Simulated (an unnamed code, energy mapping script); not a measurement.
# CoO: energy mapping under PBE+15 % on-site EXX

Aim: the exchange couplings of CoO from the energies of a few collinear orders, and the ordering temperature that they give.

Main program and level: unnamed code; PBE with 15 % exact exchange on Co d, ortho-atomic projectors; plane waves, collinear spin, no spin–orbit coupling.

This is a report of a sequence of runs, with most program output left out.

In doubt: warnings of the run leave room for a lower electronic state (steps 2, 4, 5, 6, 7, 8, 10), so energies may not be the lowest and differences between runs may mislead.

### 1. The structure

It takes space group R-3m (No. 166, trigonal). The conventional cell has a = 3.011 Å, b = 3.011 Å, c = 7.320 Å, α = 90.00°, β = 90.00°, γ = 120.00°. Nearest to Co lie 6 O at 2.12 Å. Nearest to O lie 6 Co at 2.12 Å. Farther neighbours and most contacts between anions are not listed.

The cell comes from a database of computed structures, and need not be the one that the compound takes in experiment.

Exact exchange inside the open shell alone is meant to stand in for a hybrid functional at about the cost of a +U run; the other states stay uncorrected.

### 2. Run 1 (parallel; cell A, 4 atoms)

Each cell gets its own parallel run on the same mesh, so that most of the mesh error cancels in the differences.

input.yaml

```yaml
crystal:
  lattice:
    - [1.505469545, 0.869183247, 2.439926906]
    - [1.505469545, -0.869183247, -2.439926906]
    - [-1.505469545, 4.345916235, -2.439926906]
  atoms:
    - { symbol: Co, position: [0.0, 0.5, 0.5], spin: 3.0 }
    - { symbol: Co, position: [0.0, 0.0, 0.0], spin: 3.0 }
    - { symbol: O, position: [0.5, 0.75, 0.25] }
    - { symbol: O, position: [0.5, 0.25, 0.75] }
magnetization:
  spin_polarized: true
kpoints:
  mp_grid: { grid: [10, 10, 10] }
hamiltonian:
  xc: pbe
  hubbard:
    sites: [{ species: Co, l: d, exx: { coeff: 0.15 } }]
    projectors: ortho-atomic
scf:
  occupations: { method: fermi_dirac, width: 0.05 }
output:
  eigenvalues: true
```

On the command line:

```sh
dft run input.yaml --threads 4 --pin off --max-ram 8192MiB --backend cpu --events-out ev --progress --plain --runs-dir out
```

Run time: 3.8 min. Hardware: 4 threads of Arm Neoverse V1, shared host; peak memory 3.6 GiB; 15 min of CPU time.

Spin moment in the sphere by atom:

| atom | spin moment in the sphere (μB) |
| --- | --- |
| Co1 | 2.62 |
| Co2 | 2.62 |
| O3 | 0.21 |
| O4 | 0.21 |

The run ends ferromagnetic.

### 3. Compensated +− start in cell A (4 atoms)

This order reverses 6 of the 12 neighbours at 3.00 Å, 6 of the 6 neighbours at 4.25 Å and 12 of the 24 neighbours at 5.20 Å, counted for an average magnetic atom.

Changes to input.yaml since step 2:

```diff
@@ -7,3 +7,3 @@
     - { symbol: Co, position: [0.0, 0.5, 0.5], spin: 3.0 }
-    - { symbol: Co, position: [0.0, 0.0, 0.0], spin: 3.0 }
+    - { symbol: Co, position: [0.0, 0.0, 0.0], spin: -3.0 }
     - { symbol: O, position: [0.5, 0.75, 0.25] }
```

Wall time 1.7 min (4 threads); peak memory 3.6 GiB; 6.7 min of CPU time.

Spin moment in the sphere by atom:

| atom | spin moment in the sphere (μB) |
| --- | --- |
| Co1 | 2.54 |
| Co2 | -2.54 |
| O3 | 0.00 |
| O4 | 0.00 |

The run ends antiferromagnetic, 94.32 meV a magnetic atom below the parallel order of its cell, a difference that unlike orbital or electronic states can set, not exchange alone.

### 4. Order 3: parallel, cell B of 4 atoms

A new cell needs its own zero of energy.

This run holds the same structure in another cell (b 2.996 → 3.011 Å, c 5.206 → 4.247 Å, α 90.3 → 90.0°, β 106.5 → 90.4°, γ 119.7 → 90.0°).

input.yaml, the sections that differ from step 3:

```yaml
crystal:
  lattice:
    - [-1.505469545, -0.869183247, -2.439926906]
    - [-1.505469545, 2.607549741, 0.0]
    - [3.01093909, 1.738366494, -2.439926906]
  atoms:
    - { symbol: Co, position: [0.5, 0.5, 0.5], spin: 3.0 }
    - { symbol: Co, position: [0.0, 0.0, 0.0], spin: 3.0 }
    - { symbol: O, position: [0.5, 0.5, 0.0] }
    - { symbol: O, position: [0.0, 0.0, 0.5] }
kpoints:
  mp_grid: { grid: [9, 9, 6] }
# magnetization, hamiltonian, scf, output: as in step 3
```

Wall time 77 s (4 threads); peak memory 1.2 GiB; 4.8 min of CPU time.

The run ends ferromagnetic. For each magnetic atom its energy differs from the parallel run of the first cell by -0.24 meV, an error that one common reference would have brought in.

### 5. Order 4: compensated +−, cell B of 4 atoms

This order reverses 8 of the 12 neighbours at 3.00 Å, 0 of the 6 neighbours at 4.25 Å and 16 of the 24 neighbours at 5.20 Å, counted for an average magnetic atom.

Changes to input.yaml since step 4:

```diff
@@ -7,3 +7,3 @@
     - { symbol: Co, position: [0.5, 0.5, 0.5], spin: 3.0 }
-    - { symbol: Co, position: [0.0, 0.0, 0.0], spin: 3.0 }
+    - { symbol: Co, position: [0.0, 0.0, 0.0], spin: -3.0 }
     - { symbol: O, position: [0.5, 0.5, 0.0] }
```

Wall time 86 s (4 threads); peak memory 1.9 GiB.

The run ends antiferromagnetic, 18.80 meV a magnetic atom above the parallel order of its cell, a difference that unlike orbital or electronic states can set, not exchange alone.

### 6. Parallel start in cell C (6 atoms)

input.yaml, the sections that differ from step 5:

```yaml
crystal:
  lattice:
    - [-3.01093909, 0.0, 0.0]
    - [0.0, -3.476732988, -2.439926906]
    - [1.505469545, -0.869183247, 4.879853812]
  atoms:
    - { symbol: Co, position: [0.666666667, 0.666666667, 0.333333333], spin: 3.0 }
    - { symbol: Co, position: [0.0, 0.0, 0.0], spin: 3.0 }
    - { symbol: Co, position: [0.333333333, 0.333333333, 0.666666667], spin: 3.0 }
    - { symbol: O, position: [0.0, 0.5, 0.0] }
    - { symbol: O, position: [0.333333333, 0.833333333, 0.666666667] }
    - { symbol: O, position: [0.666666667, 0.166666667, 0.333333333] }
kpoints:
  mp_grid: { grid: [9, 7, 9] }
# magnetization, hamiltonian, scf, output: as in step 5
```

Wall time 3.6 min (4 threads); peak memory 4.5 GiB; 14 min of CPU time.

The run ends ferromagnetic. For each magnetic atom its energy differs from the parallel run of the first cell by -0.06 meV, an error that one common reference would have brought in.

### 7. Order 6: uncompensated ++−, cell C of 6 atoms

This order reverses 6.67 of the 12 neighbours at 3.00 Å, 2.67 of the 6 neighbours at 4.25 Å and 8 of the 24 neighbours at 5.20 Å, counted for an average magnetic atom.

Changes to input.yaml since step 6:

```diff
@@ -8,3 +8,3 @@
     - { symbol: Co, position: [0.0, 0.0, 0.0], spin: 3.0 }
-    - { symbol: Co, position: [0.333333333, 0.333333333, 0.666666667], spin: 3.0 }
+    - { symbol: Co, position: [0.333333333, 0.333333333, 0.666666667], spin: -3.0 }
     - { symbol: O, position: [0.0, 0.5, 0.0] }
```

It took 5.7 min on 4 threads; peak memory 4.5 GiB.

The run ends ferrimagnetic, 35.73 meV a magnetic atom below the parallel order of its cell, a difference that unlike orbital or electronic states can set, not exchange alone.

### 8. Parallel start in cell D (6 atoms)

This run holds the same structure in another cell (a 3.011 → 2.996 Å, b 4.247 → 2.996 Å, c 5.180 → 7.369 Å, α 113.8 → 89.8°, β 106.9 → 89.8°, γ 90.0 → 60.3°).

input.yaml, the sections that differ from step 7:

```yaml
crystal:
  lattice:
    - [-1.505469545, -0.869183247, -2.439926906]
    - [1.505469545, -0.869183247, -2.439926906]
    - [0.0, -6.953465976, 2.439926906]
  atoms:
    - { symbol: Co, position: [0.666666667, 0.666666667, 0.333333333], spin: 3.0 }
    - { symbol: Co, position: [0.333333333, 0.333333333, 0.666666667], spin: 3.0 }
    - { symbol: Co, position: [0.0, 0.0, 0.0], spin: 3.0 }
    - { symbol: O, position: [0.0, 0.0, 0.5] }
    - { symbol: O, position: [0.666666667, 0.666666667, 0.833333333] }
    - { symbol: O, position: [0.333333333, 0.333333333, 0.166666667] }
kpoints:
  mp_grid: { grid: [10, 10, 4] }
# magnetization, hamiltonian, scf, output: as in step 7
```

Run time: 2.5 min. Hardware: 4 threads; peak memory 3.4 GiB; 9.6 min of CPU time.

The run ends ferromagnetic. For each magnetic atom its energy differs from the parallel run of the first cell by 1.54 meV, an error that one common reference would have brought in.

### 9. Order 8: uncompensated ++−, cell D of 6 atoms

This order reverses 4 of the 12 neighbours at 3.00 Å, 4 of the 6 neighbours at 4.25 Å and 12 of the 24 neighbours at 5.20 Å, counted for an average magnetic atom.

Changes to input.yaml since step 8:

```diff
@@ -8,3 +8,3 @@
     - { symbol: Co, position: [0.333333333, 0.333333333, 0.666666667], spin: 3.0 }
-    - { symbol: Co, position: [0.0, 0.0, 0.0], spin: 3.0 }
+    - { symbol: Co, position: [0.0, 0.0, 0.0], spin: -3.0 }
     - { symbol: O, position: [0.0, 0.0, 0.5] }
```

It took 86 s on 4 threads; peak memory 3.4 GiB.

The run ends ferrimagnetic, 68.12 meV a magnetic atom below the parallel order of its cell, a difference that unlike orbital or electronic states can set, not exchange alone.

### 10. Run 9 (parallel; cell E, 6 atoms)

This run holds the same structure in another cell (b 2.996 → 4.247 Å, c 7.369 → 5.206 Å, α 89.8 → 113.9°, β 89.8 → 106.5°, γ 60.3 → 90.4°).

input.yaml, the sections that differ from step 9:

```yaml
crystal:
  lattice:
    - [-1.505469545, -0.869183247, -2.439926906]
    - [3.01093909, 1.738366494, -2.439926906]
    - [1.505469545, -4.345916235, 2.439926906]
  atoms:
    - { symbol: Co, position: [0.666666667, 0.666666667, 0.333333333], spin: 3.0 }
    - { symbol: Co, position: [0.333333333, 0.333333333, 0.666666667], spin: 3.0 }
    - { symbol: Co, position: [0.0, 0.0, 0.0], spin: 3.0 }
    - { symbol: O, position: [0.666666667, 0.166666667, 0.333333333] }
    - { symbol: O, position: [0.333333333, 0.833333333, 0.666666667] }
    - { symbol: O, position: [0.0, 0.5, 0.0] }
kpoints:
  mp_grid: { grid: [9, 9, 9] }
# magnetization, hamiltonian, scf, output: as in step 9
```

The job ended after 5.2 min (4 threads; peak memory 5.4 GiB; 20 min of CPU time).

The run ends ferromagnetic. For each magnetic atom its energy differs from the parallel run of the first cell by -0.04 meV, an error that one common reference would have brought in.

### 11. Uncompensated ++− start in cell E (6 atoms)

Reversing part of the moments probes the couplings between the two sets.

Changes to input.yaml since step 10:

```diff
@@ -8,3 +8,3 @@
     - { symbol: Co, position: [0.333333333, 0.333333333, 0.666666667], spin: 3.0 }
-    - { symbol: Co, position: [0.0, 0.0, 0.0], spin: 3.0 }
+    - { symbol: Co, position: [0.0, 0.0, 0.0], spin: -3.0 }
     - { symbol: O, position: [0.666666667, 0.166666667, 0.333333333] }
```

It took 2.8 min on 4 threads; peak memory 2.8 GiB.

The run was stopped unfinished when the time set aside for it ran out, so what it printed is not taken as a result.

### 12. From energies to couplings

Each energy difference is a sum of couplings weighted by the pairs that the order reverses. A few near shells are fitted to the differences by least squares. Energies are those extrapolated to zero occupation width, not the free energies F.

The orders that converged (zero: parallel moments in the same cell):

| order | atoms | energy (meV a magnetic atom) | moments (μB) | moments kept as typed | opposed neighbours at 3.00, 4.25, 5.20 Å |
| --- | --- | --- | --- | --- | --- |
| parallel in cell A | 4 | 0.00 | 2.62 | yes | 0, 0, 0 |
| compensated +− in cell A | 4 | -94.32 | 2.54 | yes | 6, 6, 12 |
| parallel in cell B | 4 | 0.00 | 2.62 | yes | 0, 0, 0 |
| compensated +− in cell B | 4 | 18.80 | 2.60 | yes | 8, 0, 16 |
| parallel in cell C | 6 | 0.00 | 2.62 | yes | 0, 0, 0 |
| uncompensated ++− in cell C | 6 | -35.73 | 2.55 to 2.58 | yes | 6.67, 2.67, 8 |
| parallel in cell D | 6 | 0.00 | 2.62 | yes | 0, 0, 0 |
| uncompensated ++− in cell D | 6 | -68.12 | 2.54 to 2.58 | yes | 4, 4, 12 |
| parallel in cell E | 6 | 0.00 | 2.62 | yes | 0, 0, 0 |

The Heisenberg fit (each pair counts twice, positive J is ferromagnetic):

| pair | distance (Å) | neighbours | J (meV) |
| --- | --- | --- | --- |
| Co–Co | 3.00 | 12 | 1.24 |
| Co–Co | 4.25 | 6 | -9.20 |
| Co–Co | 5.20 | 24 | -0.0653 |

### 13. Summary of results

| Property | Result |
| --- | --- |
| couplings | not to be trusted |

**Reading.** The warning signs here (open shells started apart) can come from unlike orbital states, and these open shells were not started from one set of occupation matrices, so the fitted couplings are not taken as the crystal's.

[Logs and program files are shortened in this print: banners, set-up blocks, solver, clock and traceback lines can be left out without a mark of their own.]

[Logs are printed without paths, hosts, clocks, repeated set-up lines and the standing remarks that a program may print on its own settings, such as how far it seeks lower states.]

[Hosts, paths, dates, database ids (printed as entryN), source tags and the programs' standing remarks are cut or masked in the printed files.]

[Where a cell is said to come from a database of computed structures, the database is the Materials Project.]
